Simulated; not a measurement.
**Mg_Ga in GaN (P6_3mc), charge +1**

Wanted: the geometry of Mg_Ga at charge +1 in GaN (P6_3mc), and the states that it brings. We take a cell of 72 host atoms with 1 Ga taken out and 1 Mg put in.

Main program and level: unnamed code; plane-wave PAW DFT, r2SCAN; relaxation and single points of a defect supercell at fixed charge in a uniform background.

## (1) Set-up

The cell holds 72 atoms: 35 Ga, 36 N and 1 Mg. Its edges and angles: a = 9.550 Å, b = 9.550 Å, c = 10.368 Å, α = 90.0°, β = 90.0°, γ = 120.0°. It derives from GaN (space group P6_3mc). Nearest the centre at fractional (0.444, 0.556, 0.500): Mg34 at 0.00 Å, N11 at 1.95 Å, N43 at 1.95 Å, N35 at 1.95 Å, N40 at 1.95 Å, Ga9 at 3.18 Å, Ga13 at 3.18 Å, Ga41 at 3.18 Å. The cell carries charge +1.

As a file:

```xyz
72
Lattice="9.5498 0.0000 0.0000 -4.7749 8.2704 0.0000 0.0000 0.0000 10.3677" Properties=species:S:1:pos:R:3 pbc="T T T"
Ga    1.5916    0.9189    2.5873
Ga    0.0000    1.8379    5.1792
N     1.5916    0.9189    4.5405
N     0.0000    1.8379    1.9486
Ga    1.5916    0.9189    7.7711
Ga    0.0000    1.8379   10.3630
N     1.5916    0.9189    9.7243
N     0.0000    1.8379    7.1324
Ga    0.0000    3.6757    2.5873
Ga   -1.5916    4.5947    5.1792
N     0.0000    3.6757    4.5405
N    -1.5916    4.5947    1.9486
Ga    0.0000    3.6757    7.7711
Ga   -1.5916    4.5947   10.3630
N     0.0000    3.6757    9.7243
N    -1.5916    4.5947    7.1324
Ga   -1.5916    6.4325    2.5873
Ga   -3.1833    7.3515    5.1792
N    -1.5916    6.4325    4.5405
N    -3.1833    7.3515    1.9486
Ga   -1.5916    6.4325    7.7711
Ga   -3.1833    7.3515   10.3630
N    -1.5916    6.4325    9.7243
N    -3.1833    7.3515    7.1324
Ga    4.7749    0.9189    2.5873
Ga    3.1833    1.8379    5.1792
N     4.7749    0.9189    4.5405
N     3.1833    1.8379    1.9486
Ga    4.7749    0.9189    7.7711
Ga    3.1833    1.8379   10.3630
N     4.7749    0.9189    9.7243
N     3.1833    1.8379    7.1324
Ga    3.1833    3.6757    2.5873
Mg    1.5916    4.5947    5.1792
N     3.1833    3.6757    4.5405
N     1.5916    4.5947    1.9486
Ga    3.1833    3.6757    7.7711
Ga    1.5916    4.5947   10.3630
N     3.1833    3.6757    9.7243
N     1.5916    4.5947    7.1324
Ga    1.5916    6.4325    2.5873
Ga    0.0000    7.3515    5.1792
N     1.5916    6.4325    4.5405
N     0.0000    7.3515    1.9486
Ga    1.5916    6.4325    7.7711
Ga    0.0000    7.3515   10.3630
N     1.5916    6.4325    9.7243
N     0.0000    7.3515    7.1324
Ga    7.9582    0.9189    2.5873
Ga    6.3665    1.8379    5.1792
N     7.9582    0.9189    4.5405
N     6.3665    1.8379    1.9486
Ga    7.9582    0.9189    7.7711
Ga    6.3665    1.8379   10.3630
N     7.9582    0.9189    9.7243
N     6.3665    1.8379    7.1324
Ga    6.3665    3.6757    2.5873
Ga    4.7749    4.5947    5.1792
N     6.3665    3.6757    4.5405
N     4.7749    4.5947    1.9486
Ga    6.3665    3.6757    7.7711
Ga    4.7749    4.5947   10.3630
N     6.3665    3.6757    9.7243
N     4.7749    4.5947    7.1324
Ga    4.7749    6.4325    2.5873
Ga    3.1833    7.3515    5.1792
N     4.7749    6.4325    4.5405
N     3.1833    7.3515    1.9486
Ga    4.7749    6.4325    7.7711
Ga    3.1833    7.3515   10.3630
N     4.7749    6.4325    9.7243
N     3.1833    7.3515    7.1324
```

Screening for the image-charge correction: ε∞ = (5.83, 5.83, 6.02), ε0 = (10.10, 10.10, 11.19), computed on the host (DFPT, PBEsol, on the r2SCAN cell), and a cell off the functional's own equilibrium shifts the ionic part.

The cell's shortest repeat is 9.5 Å.

## (2) Relaxing the atoms, r2SCAN

Random displacements of about 0.05 Å break the site symmetry at the start, so that the relaxation can reach a distorted minimum if there is one. Forces are taken at one point at (¼, ¼, ¼). The cell holds 1 electron fewer than the neutral one, with a uniform background that keeps it neutral on the whole.

A first try with fixed occupations did not converge (60 cycles in all, 71 s). This run has a Fermi–Dirac width of 0.01 eV.

The input, qp1.relax_smeared/input.yaml:

```yaml
crystal:
  lattice:
    - [9.54981763, 0.0, 0.0]
    - [-4.77490882, 8.27038467, 0.0]
    - [0.0, 0.0, 10.36766323]
  atoms:
    - { symbol: Ga, position: [0.22222222, 0.11111111, 0.24955312] }
    - { symbol: Ga, position: [0.11111111, 0.22222222, 0.49955312] }
    - { symbol: "N", position: [0.22222222, 0.11111111, 0.43794688] }
    - { symbol: "N", position: [0.11111111, 0.22222222, 0.18794688] }
    - { symbol: Ga, position: [0.22222222, 0.11111111, 0.74955312] }
    - { symbol: Ga, position: [0.11111111, 0.22222222, 0.99955312] }
    - { symbol: "N", position: [0.22222222, 0.11111111, 0.93794688] }
    - { symbol: "N", position: [0.11111111, 0.22222222, 0.68794688] }
    - { symbol: Ga, position: [0.22222222, 0.44444444, 0.24955312] }
    - { symbol: Ga, position: [0.11111111, 0.55555556, 0.49955312] }
    - { symbol: "N", position: [0.22222222, 0.44444444, 0.43794688] }
    - { symbol: "N", position: [0.11111111, 0.55555556, 0.18794688] }
    - { symbol: Ga, position: [0.22222222, 0.44444444, 0.74955312] }
    - { symbol: Ga, position: [0.11111111, 0.55555556, 0.99955312] }
    - { symbol: "N", position: [0.22222222, 0.44444444, 0.93794688] }
    - { symbol: "N", position: [0.11111111, 0.55555556, 0.68794688] }
    - { symbol: Ga, position: [0.22222222, 0.77777778, 0.24955312] }
    - { symbol: Ga, position: [0.11111111, 0.88888889, 0.49955312] }
    - { symbol: "N", position: [0.22222222, 0.77777778, 0.43794688] }
    - { symbol: "N", position: [0.11111111, 0.88888889, 0.18794688] }
    - { symbol: Ga, position: [0.22222222, 0.77777778, 0.74955312] }
    - { symbol: Ga, position: [0.11111111, 0.88888889, 0.99955312] }
    - { symbol: "N", position: [0.22222222, 0.77777778, 0.93794688] }
    - { symbol: "N", position: [0.11111111, 0.88888889, 0.68794688] }
    - { symbol: Ga, position: [0.55555556, 0.11111111, 0.24955312] }
    - { symbol: Ga, position: [0.44444444, 0.22222222, 0.49955312] }
    - { symbol: "N", position: [0.55555556, 0.11111111, 0.43794688] }
    - { symbol: "N", position: [0.44444444, 0.22222222, 0.18794688] }
    - { symbol: Ga, position: [0.55555556, 0.11111111, 0.74955312] }
    - { symbol: Ga, position: [0.44444444, 0.22222222, 0.99955312] }
    - { symbol: "N", position: [0.55555556, 0.11111111, 0.93794688] }
    - { symbol: "N", position: [0.44444444, 0.22222222, 0.68794688] }
    - { symbol: Ga, position: [0.55555556, 0.44444444, 0.24955312] }
    - { symbol: Mg, position: [0.44444444, 0.55555556, 0.49955312] }
    - { symbol: "N", position: [0.55555556, 0.44444444, 0.43794688] }
    - { symbol: "N", position: [0.44444444, 0.55555556, 0.18794688] }
    - { symbol: Ga, position: [0.55555556, 0.44444444, 0.74955312] }
    - { symbol: Ga, position: [0.44444444, 0.55555556, 0.99955312] }
    - { symbol: "N", position: [0.55555556, 0.44444444, 0.93794688] }
    - { symbol: "N", position: [0.44444444, 0.55555556, 0.68794688] }
    - { symbol: Ga, position: [0.55555556, 0.77777778, 0.24955312] }
    - { symbol: Ga, position: [0.44444444, 0.88888889, 0.49955312] }
    - { symbol: "N", position: [0.55555556, 0.77777778, 0.43794688] }
    - { symbol: "N", position: [0.44444444, 0.88888889, 0.18794688] }
    - { symbol: Ga, position: [0.55555556, 0.77777778, 0.74955312] }
    - { symbol: Ga, position: [0.44444444, 0.88888889, 0.99955312] }
    - { symbol: "N", position: [0.55555556, 0.77777778, 0.93794688] }
    - { symbol: "N", position: [0.44444444, 0.88888889, 0.68794688] }
    - { symbol: Ga, position: [0.88888889, 0.11111111, 0.24955312] }
    - { symbol: Ga, position: [0.77777778, 0.22222222, 0.49955312] }
    - { symbol: "N", position: [0.88888889, 0.11111111, 0.43794688] }
    - { symbol: "N", position: [0.77777778, 0.22222222, 0.18794688] }
    - { symbol: Ga, position: [0.88888889, 0.11111111, 0.74955312] }
    - { symbol: Ga, position: [0.77777778, 0.22222222, 0.99955312] }
    - { symbol: "N", position: [0.88888889, 0.11111111, 0.93794688] }
    - { symbol: "N", position: [0.77777778, 0.22222222, 0.68794688] }
    - { symbol: Ga, position: [0.88888889, 0.44444444, 0.24955312] }
    - { symbol: Ga, position: [0.77777778, 0.55555556, 0.49955312] }
    - { symbol: "N", position: [0.88888889, 0.44444444, 0.43794688] }
    - { symbol: "N", position: [0.77777778, 0.55555556, 0.18794688] }
    - { symbol: Ga, position: [0.88888889, 0.44444444, 0.74955312] }
    - { symbol: Ga, position: [0.77777778, 0.55555556, 0.99955312] }
    - { symbol: "N", position: [0.88888889, 0.44444444, 0.93794688] }
    - { symbol: "N", position: [0.77777778, 0.55555556, 0.68794688] }
    - { symbol: Ga, position: [0.88888889, 0.77777778, 0.24955312] }
    - { symbol: Ga, position: [0.77777778, 0.88888889, 0.49955312] }
    - { symbol: "N", position: [0.88888889, 0.77777778, 0.43794688] }
    - { symbol: "N", position: [0.77777778, 0.88888889, 0.18794688] }
    - { symbol: Ga, position: [0.88888889, 0.77777778, 0.74955312] }
    - { symbol: Ga, position: [0.77777778, 0.88888889, 0.99955312] }
    - { symbol: "N", position: [0.88888889, 0.77777778, 0.93794688] }
    - { symbol: "N", position: [0.77777778, 0.88888889, 0.68794688] }
  host:
    repeats: [3, 3, 2]
    atoms:
      - { symbol: Ga, position: [0.66666667, 0.33333333, 0.49910624] }
      - { symbol: Ga, position: [0.33333333, 0.66666667, 0.99910624] }
      - { symbol: "N", position: [0.66666667, 0.33333333, 0.87589376] }
      - { symbol: "N", position: [0.33333333, 0.66666667, 0.37589376] }
total_charge: 1
basis:
  ecutwfc: 500
  xc_grid: 2
hamiltonian:
  xc: r2scan
  pseudopotentials: { kind: paw, paw: { folder: soft_1 } }
kpoints:
  mp_grid: { grid: [1, 1, 1], shift: [0.25, 0.25, 0.25] }
scf:
  occupations: { method: fermi_dirac, width: 0.01 }
  max_iter: 60
output:
  forces: true
  charged_corrections:
    epsilon: [5.83, 5.83, 6.02]
    static_epsilon: [10.1, 10.1, 11.19]
    defect_position: [0.444444, 0.555556, 0.499553]
relax:
  f_tol: 0.02
  max_steps: 80
  random_displacement: { amplitude: 0.05, seed: 2152 }
checkpoint:
  write: "../qp1.relax_smeared.run"
  compress: false
  write_wavefunctions: true
  write_every: 100000
```

The run is started by

```sh
$ dft run input.yaml --threads 8 --pin off --max-ram 15073MiB --backend cpu --events-out ev --progress --plain --runs-dir out
```

Numbers of over 12 decimals in the logs are rounded to 6 here.

Output:

```text
[... repeated set-up lines and file paths are left out, and long positions are rounded to six places ...]
Engine: dft, aarch64-unknown-linux-gnu
Pseudopotentials: kind: paw
Pseudopotential: Ga, paw, valence charge 13, recommended cutoff 500 eV (meta_gga), soft_1/Ga.paw
Pseudopotential: N, paw, valence charge 5, recommended cutoff 500 eV (meta_gga), soft_1/N.paw
Pseudopotential: Mg, paw, valence charge 10, recommended cutoff 500 eV (meta_gga), soft_1/Mg.paw
Functional definition: r2SCAN
  parameter k0 = 0.174
  parameter k1 = 0.065
  parameter a1 = 4.9479
  exchange = r2scan_x(k0 = k0, k1 = k1, a1 = a1)
  correlation = r2scan_c
Crystal: 72 atoms, lattice volume = 818.845 Å³
Basis set: ecut = 500 eV, 20899 PW (Γ), exchange–correlation on 144×144×160 points (8 copies of the dense FFT grid, shifted against one another)
Bands: 394, of which v1, the nominal top of the filled ones, is band 322 counted from 1 (321 counted from 0)
Symmetry: 1 space group operations
k-points: 1
Non-local potential: Ga, projectors of the file, l = 0: 2, l = 1: 2, l = 2: 3, l = 3: 1
Non-local potential: N, projectors of the file, l = 0: 2, l = 1: 2, l = 2: 1
Non-local potential: Mg, projectors of the file, l = 0: 3, l = 1: 2, l = 2: 1
PAW form: soft (Blöchl's): semilocal exchange-correlation on the pseudo side does not see the compensation charge
PAW frozen core: Ga, regenerated for the run's functional (the file was generated under x = pbe(κ = 0.804, μ = 0.219515), c = pbe(β = 0.066725))
PAW frozen core: N, regenerated for the run's functional (the file was generated under x = pbe(κ = 0.804, μ = 0.219515), c = pbe(β = 0.066725))
PAW frozen core: Mg, regenerated for the run's functional (the file was generated under x = pbe(κ = 0.804, μ = 0.219515), c = pbe(β = 0.066725))
PAW one-centre angular grid: Ga, 590 points (default); XC on 160 Gauss nodes
PAW one-centre angular grid: N, 302 points (default); XC on 160 Gauss nodes
PAW one-centre angular grid: Mg, 302 points (default); XC on 224 Gauss nodes
Initial density: superposition of atomic densities (chi_scale 0.1, normalization cell, long waves kept (reshape's long-wave potential 0.11 eV rms))
Initial wavefunctions: pseudopotential atomic-orbital guess
Functional: x = r2scan, c = r2scan; τ floored in thin density (d = 2e-4 eV/Å³)
SCF iter   1: F=—  HF=-148512.210756 eV  |F-HF|=—  |Δ(HF+E_count)|=         —  Δρ=1.19e-1  dr2=9.26e1  dr2_τ=9.88e0  ethr=3.10e-3  ⟨swp⟩=6.0  Hψ=1356  notcnv=0
preconditioner: auto → Resta (q_TF=auto, 2.621 Å⁻¹)  ε∞=4.3  [insulator: Δε(μ)=0.083 eV  Ē_g=17.891 eV  σ=0.010 eV  W_gap=0.97  n_scr=236 (ndim 8)  ℏωp=32.7 eV  f_vac=0.000  D(μ)=6.26/eV (n_scr^D=20)  ε∞_Penn≈4.3]
SCF iter   2: F=—  HF=-148492.502852 eV  |F-HF|=—  |Δ(HF+E_count)|=    1.97e1  Δρ=5.36e-2  dr2=1.38e1  dr2_τ=1.44e0  ethr=3.10e-3  ⟨swp⟩=2.0  Hψ=782  notcnv=0  defer=65
SCF iter   3: F=—  HF=-148493.944628 eV  |F-HF|=—  |Δ(HF+E_count)|=    1.44e0  Δρ=2.52e-2  dr2=6.41e0  dr2_τ=5.38e-1  ethr=2.15e-3  ⟨swp⟩=3.0  Hψ=625  notcnv=0  defer=65
SCF iter   4: F=—  HF=-148493.442874 eV  |F-HF|=—  |Δ(HF+E_count)|=   5.02e-1  Δρ=1.26e-2  dr2=2.23e0  dr2_τ=1.91e-1  ethr=9.95e-4  ⟨swp⟩=4.0  Hψ=628  notcnv=0  defer=65
SCF iter   5: F=—  HF=-148493.292083 eV  |F-HF|=—  |Δ(HF+E_count)|=   1.51e-1  Δρ=7.20e-3  dr2=4.54e-1  dr2_τ=2.74e-2  ethr=3.47e-4  ⟨swp⟩=2.0  Hψ=460  notcnv=0  defer=65
SCF iter   6: F=—  HF=-148493.294791 eV  |F-HF|=—  |Δ(HF+E_count)|=   2.71e-3  Δρ=5.33e-3  dr2=3.12e-1  dr2_τ=1.56e-2  ethr=7.05e-5  ⟨swp⟩=3.0  Hψ=623  notcnv=0  defer=65
SCF iter   7: F=—  HF=-148493.299404 eV  |F-HF|=—  |Δ(HF+E_count)|=   4.61e-3  Δρ=3.85e-3  dr2=1.53e-1  dr2_τ=1.24e-2  ethr=4.84e-5  ⟨swp⟩=3.0  Hψ=626  notcnv=0  defer=65
SCF iter   8: F=—  HF=-148493.290744 eV  |F-HF|=—  |Δ(HF+E_count)|=   8.66e-3  Δρ=1.89e-3  dr2=4.01e-2  dr2_τ=1.62e-3  ethr=2.37e-5  ⟨swp⟩=2.0  Hψ=620  notcnv=0  defer=65
SCF iter   9: F=—  HF=-148493.289065 eV  |F-HF|=—  |Δ(HF+E_count)|=   1.68e-3  Δρ=1.59e-3  dr2=2.62e-2  dr2_τ=7.01e-4  ethr=6.22e-6  ⟨swp⟩=2.0  Hψ=372  notcnv=0  defer=65
SCF iter  10: F=—  HF=-148493.287455 eV  |F-HF|=—  |Δ(HF+E_count)|=   1.61e-3  Δρ=6.46e-4  dr2=3.92e-3  dr2_τ=7.35e-5  ethr=4.07e-6  ⟨swp⟩=1.0  Hψ=329  notcnv=0  defer=65
SCF iter  11: F=—  HF=-148493.287759 eV  |F-HF|=—  |Δ(HF+E_count)|=   3.04e-4  Δρ=1.24e-4  dr2=1.66e-4  dr2_τ=1.44e-5  ethr=6.08e-7  ⟨swp⟩=1.0  Hψ=394  notcnv=0  defer=65
SCF iter  12: F=—  HF=-148493.287749 eV  |F-HF|=—  |Δ(HF+E_count)|=   9.88e-6  Δρ=3.80e-5  dr2=1.25e-5  dr2_τ=1.21e-6  ethr=2.58e-8  ⟨swp⟩=2.0  Hψ=621  notcnv=0  defer=65
SCF iter  13: F=—  HF=-148493.287753 eV  |F-HF|=—  |Δ(HF+E_count)|=   4.04e-6  Δρ=3.55e-5  dr2=1.75e-5  dr2_τ=9.69e-7  ethr=1.55e-9  ⟨swp⟩=3.0  Hψ=1044  notcnv=0
SCF iter  14: F=—  HF=-148493.287752 eV  |F-HF|=—  |Δ(HF+E_count)|=   5.43e-7  Δρ=2.67e-5  dr2=1.10e-5  dr2_τ=6.93e-7  ethr=1.93e-9  ⟨swp⟩=2.0  Hψ=617  notcnv=0  defer=65
SCF iter  15: F=-148493.287751 eV  HF=-148493.287752 eV  |F-HF|=8.12e-7  |Δ(HF+E_count)|=   8.27e-7  Δρ=9.34e-6  dr2=1.01e-6  dr2_τ=2.69e-8  ethr=1.55e-9  ⟨swp⟩=3.0  Hψ=1003  notcnv=0
SCF 1 converged in 15 iterations: F = -148493.287751 eV  dr2 = 1.01e-6
  greatest PAW one-centre occupation: 1.000 electrons in one spin orbital (limit 2), on the Mg atom at site 33 (counted from 0), in its partial waves of l = 0
relax step   1: F+E_penalty+E_count = -148493.28775081 eV  Δ(F+E_penalty+E_count) = +0.000e0 eV  max|allowed force component| = 1.891e0 eV/Å  Δτ_max = 0.0000 Å  (15 SCF iters, dr2 threshold 1.00e-5 eV, accepted)
[...]
relax step   2: F+E_penalty+E_count = -148494.78015609 eV  Δ(F+E_penalty+E_count) = -1.492e0 eV  max|allowed force component| = 1.030e0 eV/Å  Δτ_max = 0.0641 Å  (8 SCF iters, dr2 threshold 1.00e-4 eV, accepted)
relax step   3: F+E_penalty+E_count = -148495.42367687 eV  Δ(F+E_penalty+E_count) = -6.435e-1 eV  max|allowed force component| = 1.322e-1 eV/Å  Δτ_max = 0.0676 Å  (8 SCF iters, dr2 threshold 6.63e-5 eV, accepted)
relax step   4: F+E_penalty+E_count = -148495.43112800 eV  Δ(F+E_penalty+E_count) = -7.451e-3 eV  max|allowed force component| = 8.684e-2 eV/Å  Δτ_max = 0.0114 Å  (8 SCF iters, dr2 threshold 1.09e-6 eV, accepted)
relax step   5: F+E_penalty+E_count = -148495.43251775 eV  Δ(F+E_penalty+E_count) = -1.390e-3 eV  max|allowed force component| = 1.771e-2 eV/Å  Δτ_max = 0.0057 Å  (7 SCF iters, dr2 threshold 4.71e-7 eV, accepted)
[...]
relax step   6: F+E_penalty+E_count = -148495.43251793 eV  Δ(F+E_penalty+E_count) = -1.826e-7 eV  max|allowed force component| = 1.764e-2 eV/Å  Δτ_max = 0.0000 Å  (3 SCF iters, accepted)
NSCF: frozen V_eff on 1 k-points
the band table was solved once a step of the walk had ended and its energy, with any forces and stress, was formed, with the checks that follow a solve (1399 applications of the Hamiltonian). They found nothing against the state; [...]
iter 1 solved again at ethr=1.11e-11 eV; its pass at ethr=3.10e-3 eV (dr2=7.15e-8 eV) is discarded
SCF iter   1: F=—  HF=-148495.432518 eV  |F-HF|=—  |Δ(HF+E_count)|=         —  Δρ=2.46e-6  dr2=7.07e-8  dr2_τ=3.86e-9  ethr=1.11e-11  ⟨swp⟩=1.0  Hψ=1097  notcnv=0
SCF iter   2: F=-148495.432518 eV  HF=-148495.432518 eV  |F-HF|=3.64e-8  |Δ(HF+E_count)|=   9.55e-9  Δρ=2.15e-6  dr2=6.25e-8  dr2_τ=4.00e-9  ethr=1.10e-11  ⟨swp⟩=3.0  Hψ=1043  notcnv=0
SCF 7 converged in 2 iterations: F = -148495.432518 eV  dr2 = 6.25e-8
NSCF: frozen V_eff on 1 k-points
the band table was solved once a step of the walk had ended and its energy, with any forces and stress, was formed, with the checks that follow a solve (1116 applications of the Hamiltonian). They found nothing against the state; [...]
SCF converged after 2 iterations
Free energy (F): -148495.432518 eV
Harris-Foulkes:  -148495.432518 eV  (|F-HF|=3.64e-8)
Internal energy: -148495.419457 eV  (E = F + TS)
E sigma→0 (E₀):  -148495.425988 eV
Entropy (-TS):   -0.013060 eV (-0.181 meV/atom)
Fermi energy:    9.054856 eV
--- Per-component energies (eV) ---
  E_band       = -890.852538
  E_kinetic    = 8598.676805
  E_local      = -51460.892711  (includes V_loc(G=0)·N_el)
  E_nonlocal   = -1626.679471
  E_hartree    = 32113.631295
  E_xc         = -4129.497059
  E_vxc        = -5007.259168  (∫ρ·V_xc dr)
  E_paw        = -75378.914892  (= ΣΔE_a)
  E_vpaw       = -15895.832891  (= ΣTr[D̂ρ^β])
  E_aug_tail   = 0.000828  (compensation charges beyond the density's cutoff)
  E_vtau       = 273.869701  (kinetic-family band-sum trace: ∫τ·v_τ [+ j·A + Jᵃ·Aᵃ] dr)
  E_ewald      = -56587.796425
  E_core_change = -23.947828  (= ΣΔE_core)
  E_smearing   = -0.013060  (= −TS)
  E_closure    = 0.000000  (closes the sum)
  E_deformation_potential = 18.021150  (in the stress; not in F)
  Σ components = -148495.432518   (vs F -148495.432518, Δ=0.00e0)
--- Forces (eV/Å), atoms counted from 1 ---
  atom   1  Ga     0.00211710     0.00379151     0.00461869
  atom   2  Ga    -0.00135268    -0.00049936    -0.00027243
  [... 6 atoms left out ...]
  atom   9  Ga     0.00970079     0.00763912     0.00496017
  [... 1 atom left out ...]
  atom  11  N     -0.00005017    -0.00096490    -0.00470217
  [... 1 atom left out ...]
  atom  13  Ga    -0.00639366    -0.00170219     0.01034075
  [... 19 atoms left out ...]
  atom  33  Ga    -0.00698639     0.00285274     0.00901876
  atom  34  Mg    -0.00066126     0.00132771     0.01194796
  atom  35  N      0.00219053    -0.00536884    -0.00581778
  [... 4 atoms left out ...]
  atom  40  N      0.00018852     0.00192724    -0.01746799
  atom  41  Ga    -0.00597908    -0.00273639     0.00622075
  [... 1 atom left out ...]
  atom  43  N      0.00145763    -0.00242368    -0.00273720
  [... 1 atom left out ...]
  atom  45  Ga     0.00355964     0.00261070     0.01615802
  [... 27 atoms left out ...]
  max |Σ_I F_I| component: 6.07e-3 eV/Å
--- Charged-cell corrections in eV (Makov–Payne, q = +1.000 e, ε = [10.100, 10.100, 11.190]) ---
  F (periodic)     = -148495.432518  (uncorrected; the corrections below are reported, never added to it)
  E_corr1          = +0.209877  (monopole, q²α_M/2ε̄L, of the cell on which ε is isotropic)
  F Makov-Payne    = -148495.222641  (F + E_corr1; no measured alignment; for a localised charge, not one spread in a band: unchecked)
  no potential alignment in this run, which stands beside a crystal: run the host's input off dft write-host-input, and read the two finished runs by dft place-levels (neither reads a slab, a wire or a sheet, whose cell leaves a vacuum)
--- Band table (eV) ---
  k-point 0: bands = ["-66.1170", "-31.2440", "-31.2345", "-31.2254", [... 386 left out ...] "18.4656", "18.5012", "18.5851", "18.8306"]
--- Relaxed structure (6 steps of the walk, 6 accepted, 0 SCFs on fresh bases) ---
  F+E_penalty+E_count = -148495.43251793 eV   max|allowed force component| = 1.764e-2 eV/Å
  atoms:
    - { symbol: Ga, position: [0.222037, 0.110579, 0.249587] }
    - { symbol: Ga, position: [0.109716, 0.223941, 0.499392] }
    [... 6 atoms left out ...]
    - { symbol: Ga, position: [0.220520, 0.442643, 0.250161] }
    [... 1 atom left out ...]
    - { symbol: N, position: [0.210995, 0.439561, 0.434493] }
    [... 1 atom left out ...]
    - { symbol: Ga, position: [0.223931, 0.444566, 0.750309] }
    [... 19 atoms left out ...]
    - { symbol: Ga, position: [0.556714, 0.442917, 0.249469] }
    - { symbol: Mg, position: [0.443110, 0.556348, 0.498541] }
    - { symbol: N, position: [0.560882, 0.438772, 0.434347] }
    [... 4 atoms left out ...]
    - { symbol: N, position: [0.444550, 0.555461, 0.695031] }
    - { symbol: Ga, position: [0.557032, 0.779031, 0.250005] }
    [... 1 atom left out ...]
    - { symbol: N, position: [0.560145, 0.788861, 0.434518] }
    [... 1 atom left out ...]
    - { symbol: Ga, position: [0.555360, 0.775980, 0.750303] }
    [... 27 atoms left out ...]
```

Elapsed: 2.2 min, on 8 threads of Arm Neoverse V1, shared host; peak memory 2.9 GiB.

[end of part 1 of 2]

[Logs are printed without paths, hosts, clocks, repeated set-up lines and the standing remarks that a program may print on its own settings, such as how far it seeks lower states.]

[Hosts, paths, dates, database ids (printed as entryN), source tags and the programs' standing remarks are cut or masked in the printed files.]

[A defect's name tells the site on which it was built; relaxed atoms can leave that site.]

[For some hosts the program warned that the k-mesh of the response run may be too coarse for force constants and the static dielectric constant; such warnings are not shown here.]
